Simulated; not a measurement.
# LiMgN (Pnma): a band-gap study from LDA to G0W0 at the band limit

Aim: a best estimate of the quasiparticle gap of LiMgN (Pnma), with each correction and its cost laid out.

Calculated with an electronic-structure code; density functionals, hybrids, G0W0, plane waves, PAW.

Most raw output is cut from this account.

In doubt: masses and optical values from hybrid runs of this build are listed as unsure (step 10), which bears on the screening that GW takes from such a start.

### Step 1. Set-up

It takes space group Pnma (No. 62, orthorhombic). Conventional cell: a = 7.159 Å, b = 3.507 Å, c = 5.014 Å, α = 90.00°, β = 90.00°, γ = 90.00°. Nearest to Li lie 4 N at 2.14 to 2.42 Å and 2 Li at 2.24 Å. Nearest to Mg lie 4 N at 2.09 to 2.17 Å. Nearest to N lie 4 Mg at 2.09 to 2.17 Å and 4 Li at 2.14 to 2.42 Å. Farther neighbours and most contacts between anions are not listed.

As a file:

```cif
data_structure
_symmetry_space_group_name_H-M 'Pnma'
_symmetry_Int_Tables_number 62
_cell_length_a 7.1586
_cell_length_b 3.5069
_cell_length_c 5.0142
_cell_angle_alpha 90.000
_cell_angle_beta 90.000
_cell_angle_gamma 90.000
_cell_volume 125.88
loop_
_atom_site_label
_atom_site_type_symbol
_atom_site_symmetry_multiplicity
_atom_site_Wyckoff_symbol
_atom_site_fract_x
_atom_site_fract_y
_atom_site_fract_z
_atom_site_occupancy
Li1 Li 4 c 0.09480 0.25000 0.52810 1
Mg1 Mg 4 c 0.14420 0.25000 0.02030 1
N1 N 4 c 0.37920 0.25000 0.26900 1
```

The cell and positions come from the Crystallography Open Database and are kept as given unless a step says otherwise. The default PAW set here is soft_2. Its files were made with PBE.

### Step 2. LDA bands

Levels along a band path, at the cheap level, show where the edges lie and whether the meshes to come will hold them.

This step: DFT, LDA, plane waves, PAW.

input.yaml

```yaml
crystal:
  lattice:
    - [7.1586, 0.0, 0.0]
    - [0.0, 3.50691, 0.0]
    - [0.0, 0.0, 5.01424]
  atoms:
    - { symbol: Li, position: [0.0948, 0.25, 0.5281] }
    - { symbol: Li, position: [0.4052, 0.75, 0.0281] }
    - { symbol: Li, position: [0.5948, 0.25, 0.9719] }
    - { symbol: Li, position: [0.9052, 0.75, 0.4719] }
    - { symbol: Mg, position: [0.1442, 0.25, 0.0203] }
    - { symbol: Mg, position: [0.3558, 0.75, 0.5203] }
    - { symbol: Mg, position: [0.6442, 0.25, 0.4797] }
    - { symbol: Mg, position: [0.8558, 0.75, 0.9797] }
    - { symbol: "N", position: [0.3792, 0.25, 0.269] }
    - { symbol: "N", position: [0.1208, 0.75, 0.769] }
    - { symbol: "N", position: [0.8792, 0.25, 0.231] }
    - { symbol: "N", position: [0.6208, 0.75, 0.731] }
kpoints:
  mp_grid: { grid: [4, 6, 6] }
  band_path:
    path:
      - [[0.0, 0.0, 0.0], [0.5, 0.0, 0.0], [0.5, 0.5, 0.0], [0.0, 0.5, 0.0], [0.0, 0.0, 0.0], [0.0, 0.0, 0.5], [0.5, 0.0, 0.5], [0.5, 0.5, 0.5], [0.0, 0.5, 0.5], [0.0, 0.0, 0.5]]
      - [[0.5, 0.0, 0.0], [0.5, 0.0, 0.5]]
      - [[0.0, 0.5, 0.0], [0.0, 0.5, 0.5]]
      - [[0.5, 0.5, 0.0], [0.5, 0.5, 0.5]]
    npoints: 10
hamiltonian:
  xc: lda
scf:
  occupations: { method: fermi_dirac, width: 0.02 }
  n_extra_bands: 8
output:
  eigenvalues: true
  write_density: true
  write_potential: true
  elf: true
  volumetric_format: npy
```

Command:

```sh
$ dft run input.yaml --threads 3 --pin off --max-ram 92160MiB --backend cuda --events-out ev --progress --plain --runs-dir out --devices 1 --max-vram 13GiB
```

It took 7.9 s on 1 × NVIDIA H100 80GB HBM3 (shared by 6 runs) with 3 threads of AMD EPYC 7R13 (Zen 3), shared host; peak memory 1 GiB.

Numbers from this step:

```yaml
filled_bands: 36
gap: 2.347 eV
valence_top_at: Γ
conduction_bottom_at: Γ
least_direct_gap: 2.347 eV
```

The gap is direct, at Γ.

Electronic bands along the path, in eV, zero at the top of the highest nominally filled band:

```tsv
point	band 33	band 34	band 35	band 36	band 37	band 38	band 39	band 40
Γ	-0.35	-0.08	-0.08	0.00	2.35	2.37	5.45	5.64
halfway	-0.62	-0.20	-0.19	-0.01	2.88	2.96	4.91	5.05
X	-0.52	-0.52	-0.06	-0.06	3.96	3.96	3.97	3.97
halfway	-0.81	-0.81	-0.72	-0.72	3.89	3.89	4.58	4.58
S	-1.17	-1.17	-1.17	-1.17	3.77	3.77	3.77	3.77
halfway	-1.30	-1.30	-0.75	-0.75	2.78	2.78	4.96	4.96
Y	-1.28	-1.28	-0.49	-0.49	2.39	2.39	5.65	5.65
halfway	-1.14	-0.84	-0.53	-0.12	3.77	3.79	3.80	3.93
Γ	-0.35	-0.08	-0.08	0.00	2.35	2.37	5.45	5.64
halfway	-0.52	-0.36	-0.33	-0.24	2.93	3.23	5.62	6.05
Z	-0.43	-0.43	-0.35	-0.35	3.86	3.86	5.98	5.98
halfway	-0.48	-0.48	-0.39	-0.39	4.15	4.15	5.74	5.74
U	-0.59	-0.59	-0.46	-0.46	4.57	4.57	5.34	5.34
halfway	-0.47	-0.47	-0.46	-0.46	5.30	5.30	5.78	5.78
R	-0.88	-0.88	-0.88	-0.88	5.31	5.31	5.31	5.31
halfway	-0.69	-0.69	-0.60	-0.60	4.75	4.75	6.20	6.20
T	-0.50	-0.50	-0.40	-0.40	4.57	4.57	5.90	5.90
halfway	-0.60	-0.60	-0.56	-0.56	4.78	4.78	5.39	5.39
Z	-0.43	-0.43	-0.35	-0.35	3.86	3.86	5.98	5.98
jump to X	-0.52	-0.52	-0.06	-0.06	3.96	3.96	3.97	3.97
halfway	-0.24	-0.24	-0.22	-0.22	4.15	4.15	4.55	4.55
U	-0.59	-0.59	-0.46	-0.46	4.57	4.57	5.34	5.34
jump to Y	-1.28	-1.28	-0.49	-0.49	2.39	2.39	5.65	5.65
halfway	-0.89	-0.89	-0.43	-0.43	3.35	3.35	5.89	5.89
T	-0.50	-0.50	-0.40	-0.40	4.57	4.57	5.90	5.90
jump to S	-1.17	-1.17	-1.17	-1.17	3.77	3.77	3.77	3.77
```

Valence density in the ac plane at fractional y = 0.250, with atoms of Li and Mg and N within 0.2 Å of it. It is the smooth field of the valence electrons, not physical close to the nuclei.

Ten steps, logarithmic in the rise over the least value, from '0' (0 e/Å³) to '9' (23 e/Å³), each cell a mean:
```
03774000002674000000
00221000000331000000
00000000000000000000
00000000000000000000
01100000000011000000
15530000000255300000
26740001100489610000
14420122211589611111
10000234431255312332
20001245542111124553
21001245542100125554
21332234431000124553
13785122211221012332
15997111102663001111
```
Columns run along a (7.2 Å), rows up along c (5.0 Å). Atoms in or near the plane, at fractional coordinates: Li at (0.09, 0.53), Li at (0.59, 0.97), Mg at (0.14, 0.02), Mg at (0.64, 0.48), N at (0.38, 0.27), N at (0.88, 0.23).

ELF in the ac plane at fractional y = 0.250, with atoms of Li and Mg and N within 0.2 Å of it. It is the smooth field of the valence electrons, not physical close to the nuclei.

Ten even steps from '0' (0.03) to '9' (0.97), each cell a mean:
```
01333012201994013332
00110000000230001110
00000000000000000000
00000000000000000000
00000000000000000000
06720012210023100110
19940245530232302441
03511577761232305774
40004787784123137887
73115873487200278668
73003773487411587238
61111587786201577568
21332168761110267887
02323036520793046665
```
Columns run along a (7.2 Å), rows up along c (5.0 Å). Atoms in or near the plane, at fractional coordinates: Li at (0.09, 0.53), Li at (0.59, 0.97), Mg at (0.14, 0.02), Mg at (0.64, 0.48), N at (0.38, 0.27), N at (0.88, 0.23).

### Step 3. HSE06

The screened hybrid is the usual rung above semilocal functionals: a quarter of exact exchange, cut off beyond a few ångström.

This step: DFT, HSE06, plane waves, PAW.

input.yaml, the sections that differ from step 2:

```yaml
kpoints:
  mp_grid: { grid: [2, 4, 4] }
  band_path:
    path:
      - [0.0, 0.0, 0.0]
      - [0.5, 0.0, 0.0]
      - [0.5, 0.5, 0.0]
      - [0.0, 0.5, 0.0]
      - [0.0, 0.0, 0.5]
      - [0.5, 0.0, 0.5]
      - [0.5, 0.5, 0.5]
      - [0.0, 0.5, 0.5]
    npoints: 1
hamiltonian:
  xc: hse06
scf:
  occupations: { method: fixed }
  n_extra_bands: 8
# crystal, output: as in step 2
```

It took 29 s on 1 × NVIDIA H100 80GB HBM3 (shared by 6 runs) with 3 threads; peak memory 1.3 GiB.

This step gave:

| Property | Result |
| --- | --- |
| gap | 3.450 eV |
| valence top at | Γ |
| conduction bottom at | Γ |
| least direct gap | 3.450 eV |

The gap stands +1.10 eV against LDA.

### Step 4. PBE0

PBE0 keeps its quarter of exact exchange at all distances, which suits crystals with ε∞ near 4 best.

This step: DFT, PBE0, plane waves, PAW.

input.yaml: that of step 3 with these lines changed.

```diff
@@ -32,3 +32,3 @@
 hamiltonian:
-  xc: hse06
+  xc: pbe0
 scf:
@@ -38,5 +38 @@
   eigenvalues: true
-  write_density: true
-  write_potential: true
-  elf: true
-  volumetric_format: npy
```

Run time: 30 s. Hardware: 1 × NVIDIA H100 80GB HBM3 (shared by 6 runs) with 3 threads; peak memory 1.3 GiB.

This step gave:

* gap: 4.146 eV
* valence top at: Γ
* conduction bottom at: Γ
* least direct gap: 4.146 eV

The gap stands +1.80 eV against LDA.

### Step 5. Dielectric tensor

ε∞ sets how strongly the crystal screens. Perturbation theory gives it with local fields and without a sum over empty bands.

This step: dielectric response by perturbation theory, LDA, plane waves, PAW.

input.yaml: that of step 4 with these lines changed.

```diff
@@ -19,20 +19,7 @@
 kpoints:
-  mp_grid: { grid: [2, 4, 4] }
-  band_path:
-    path:
-      - [0.0, 0.0, 0.0]
-      - [0.5, 0.0, 0.0]
-      - [0.5, 0.5, 0.0]
-      - [0.0, 0.5, 0.0]
-      - [0.0, 0.0, 0.5]
-      - [0.5, 0.0, 0.5]
-      - [0.5, 0.5, 0.5]
-      - [0.0, 0.5, 0.5]
-    npoints: 1
+  mp_grid: { grid: [4, 6, 4] }
 hamiltonian:
-  xc: pbe0
+  xc: lda
 scf:
   occupations: { method: fixed }
-  n_extra_bands: 8
-output:
-  eigenvalues: true
+dielectric: {}
```

Run time: 38 s. Hardware: 1 × NVIDIA H100 80GB HBM3 (shared by 6 runs) with 3 threads; peak memory 2.5 GiB; 73 s of CPU time.

Numbers from this step:

```yaml
stated_error_of_eps_infinity: 0.022
```

One over ε∞ averages 0.20, somewhat under the quarter of exact exchange in PBE0.

High-frequency dielectric tensor:

```
5.19 0.00 0.00
0.00 4.94 0.00
0.00 0.00 4.98
```

### Step 6. G0W0, 2×4×4 mesh, 113 empty bands, screening to 54 eV

Now the one-shot GW correction: screening in the RPA, then the self-energy of the levels asked for.

This step: G0W0 on LDA, plane waves, PAW.

input.yaml: that of step 5 with these lines changed.

```diff
@@ -19,3 +19,3 @@
 kpoints:
-  mp_grid: { grid: [4, 6, 4] }
+  mp_grid: { grid: [2, 4, 4] }
 hamiltonian:
@@ -24,2 +24,7 @@
   occupations: { method: fixed }
-dielectric: {}
+gw:
+  n_empty_bands: 113
+  ecut_chi: 54
+  qp_bands: [v4, c4]
+  qp_kpoints: band_edges
+  screening: { model: contour_deformation }
```

Wall time 18 s (1 × NVIDIA H100 80GB HBM3 (shared by 6 runs) with 3 threads); peak memory 1.2 GiB; 23 s of CPU time.

This step gave:

| Item | Value |
| --- | --- |
| bands summed | 149 |
| RPA ε∞ on this mesh (eigenvalues) | 4.934, 5.149, 5.481 |
| plane waves in the screening matrix | 111 |
| G0W0 gap on the mesh | 3.070 eV |
| k of the valence top | 0, 0, 0 |
| k of the conduction bottom | 0, 0, 0 |
| starting gap on the mesh | 2.341 eV |
| least direct G0W0 gap on the computed points | 3.070 eV |

The gap on the mesh goes from 2.34 eV to 3.07 eV, a correction of +0.73 eV. Between the two edge states, bare exchange in place of the xc potential would open the gap by 7.81 eV, and correlation takes back 7.08 eV.

### Step 7. G0W0, 2×4×4 mesh, 320 empty bands, screening to 108 eV

Bands and screening cutoff are moved together, since each hides the error of the other.

input.yaml: that of step 6 with these lines changed.

```diff
@@ -25,4 +25,4 @@
 gw:
-  n_empty_bands: 113
-  ecut_chi: 54
+  n_empty_bands: 320
+  ecut_chi: 108
   qp_bands: [v4, c4]
```

Wall time 21 s (1 × NVIDIA H100 80GB HBM3 (shared by 6 runs) with 3 threads); peak memory 1.6 GiB.

Numbers from this step:

| Property | Result |
| --- | --- |
| bands summed | 356 |
| RPA ε∞ on this mesh (eigenvalues) | 4.858, 5.064, 5.393 |
| plane waves in the screening matrix | 313 |
| G0W0 gap on the mesh | 3.346 eV |
| k of the valence top | 0, 0, 0 |
| k of the conduction bottom | 0, 0, 0 |
| starting gap on the mesh | 2.341 eV |
| least direct G0W0 gap on the computed points | 3.346 eV |

Against the run with 2×4×4 mesh, 113 empty bands, screening to 54 eV, the gap moves by +0.28 eV.

### Step 8. G0W0, 2×4×4 mesh, 690 empty bands, screening to 180 eV

input.yaml: that of step 7 with these lines changed.

```diff
@@ -25,4 +25,4 @@
 gw:
-  n_empty_bands: 320
-  ecut_chi: 108
+  n_empty_bands: 690
+  ecut_chi: 180.0
   qp_bands: [v4, c4]
```

Elapsed: 75 s, on 1 × NVIDIA H100 80GB HBM3 (shared by 6 runs) with 3 threads; peak memory 2.9 GiB.

Numbers from this step:

* bands summed: 726
* RPA ε∞ on this mesh (eigenvalues): 4.832, 5.037, 5.364
* plane waves in the screening matrix: 699
* q-points in the mesh: 32
* G0W0 gap on the mesh: 3.547 eV
* k of the valence top: 0, 0, 0
* k of the conduction bottom: 0, 0, 0
* starting gap on the mesh: 2.341 eV
* Z at the valence top: 0.7346
* Z at the conduction bottom: 0.8007
* least direct G0W0 gap on the computed points: 3.547 eV

Against the run with 2×4×4 mesh, 320 empty bands, screening to 108 eV, the gap moves by +0.20 eV.

Limits: finite bands, cutoff and mesh; coarse k mesh. v1 is the top filled band, c1 the lowest empty one. Levels before and after the correction, in eV, zero at the valence-band top of each column:

```tsv
	conduction bottom	valence top
Kohn-Sham	2.34	0.00
G0W0	3.55	0.00
```

```tsv
	level	occupation	energy (eV)
Kohn-Sham	Γ v4	2	-0.348
Kohn-Sham	Γ v3-v2	2	-0.082
Kohn-Sham	Γ v1	2	0.000
Kohn-Sham	Γ c1	0	2.341
Kohn-Sham	Γ c2	0	2.367
Kohn-Sham	Γ c3	0	5.442
Kohn-Sham	Γ c4	0	5.632
G0W0	Γ v4	2	-0.374
G0W0	Γ v3-v2	2	-0.064
G0W0	Γ v1	2	0.000
G0W0	Γ c1	0	3.547
G0W0	Γ c2	0	3.584
G0W0	Γ c3	0	6.877
G0W0	Γ c4	0	6.997
```

How the two edges are built up, in eV (the quasiparticle level is the starting level plus Σx plus Σc less Vxc):

```tsv
run	edge	start	Σx	Σc	Vxc	Z	QP
149 bands	valence top	5.73	-20.33	3.53	-16.75	0.74	5.68
149 bands	conduction bottom	8.07	-5.02	-3.55	-9.25	0.80	8.75
356 bands	valence top	5.73	-20.33	3.12	-16.75	0.74	5.27
356 bands	conduction bottom	8.07	-5.02	-3.69	-9.25	0.80	8.61
726 bands	valence top	5.73	-20.33	2.87	-16.75	0.73	5.02
726 bands	conduction bottom	8.07	-5.02	-3.73	-9.25	0.80	8.57
```

### Step 9. G0W0@LDA, 2×4×2 mesh, 320 empty bands, screening to 108 eV

Only the mesh changes. It samples the long-range screening, which converges on its own terms. Bands and cutoff differ from the step before, so it is read against an earlier run that matches them.

input.yaml: that of step 8 with these lines changed.

```diff
@@ -19,3 +19,3 @@
 kpoints:
-  mp_grid: { grid: [2, 4, 4] }
+  mp_grid: { grid: [2, 4, 2] }
 hamiltonian:
@@ -25,4 +25,4 @@
 gw:
-  n_empty_bands: 690
-  ecut_chi: 180.0
+  n_empty_bands: 320
+  ecut_chi: 108
   qp_bands: [v4, c4]
```

Wall time 14 s (1 × NVIDIA H100 80GB HBM3 (shared by 6 runs) with 3 threads); peak memory 1.4 GiB.

This step gave:

| Property | Result |
| --- | --- |
| bands summed | 356 |
| RPA ε∞ on this mesh (eigenvalues) | 5.173, 5.306, 5.670 |
| plane waves in the screening matrix | 313 |
| G0W0 gap on the mesh | 3.302 eV |
| k of the valence top | 0, 0, 0 |
| k of the conduction bottom | 0, 0, 0 |
| starting gap on the mesh | 2.341 eV |
| least direct G0W0 gap on the computed points | 3.302 eV |

Against the run with 2×4×4 mesh, 320 empty bands, screening to 108 eV, the gap moves by −0.04 eV.

### Step 10. G0W0@HSE06, 2×4×4 mesh, 690 empty bands, screening to 180 eV

One-shot GW remembers its start. Another functional's orbitals and levels show by how much. Bands and cutoff differ from the step before, so it is read against an earlier run that matches them.

This step: G0W0 on HSE06, plane waves, PAW.

input.yaml: that of step 9 with these lines changed.

```diff
@@ -19,5 +19,5 @@
 kpoints:
-  mp_grid: { grid: [2, 4, 2] }
+  mp_grid: { grid: [2, 4, 4] }
 hamiltonian:
-  xc: lda
+  xc: hse06
 scf:
@@ -25,4 +25,4 @@
 gw:
-  n_empty_bands: 320
-  ecut_chi: 108
+  n_empty_bands: 690
+  ecut_chi: 180.0
   qp_bands: [v4, c4]
```

Wall time 2.3 min (1 × NVIDIA H100 80GB HBM3 (shared by 6 runs) with 3 threads); peak memory 3.1 GiB.

This step gave:

```yaml
bands_summed: 726
rpa_eps_infinity_on_this_mesh_eigenvalues: 3.811, 3.904, 4.106
plane_waves_in_the_screening_matrix: 699
g0w0_gap_on_the_mesh: 4.081 eV
k_of_the_valence_top: 0, 0, 0
k_of_the_conduction_bottom: 0, 0, 0
starting_gap_on_the_mesh: 3.450 eV
least_direct_g0w0_gap_on_the_computed_points: 4.081 eV
```

Against the run with 2×4×4 mesh, 690 empty bands, screening to 180 eV on LDA, the gap moves by +0.53 eV, while the start moved by +1.11 eV.

(Continued in part 2 of 2.)

[Paths, hosts, dates, memory and timing lines, banners, echoed tables and standing remarks are left out of the program output.]

[Logs are printed without paths, hosts, clocks, repeated set-up lines and the standing remarks that a program may print on its own settings, such as how far it seeks lower states.]

[Runs of the session that timed out or met a known fault of the program may be left out.]

[Cells called generated may have been cut or substituted from an entry of the Crystallography Open Database or the Materials Project.]

[Hosts, paths, dates, database ids (printed as entryN), source tags and the programs' standing remarks are cut or masked in the printed files.]
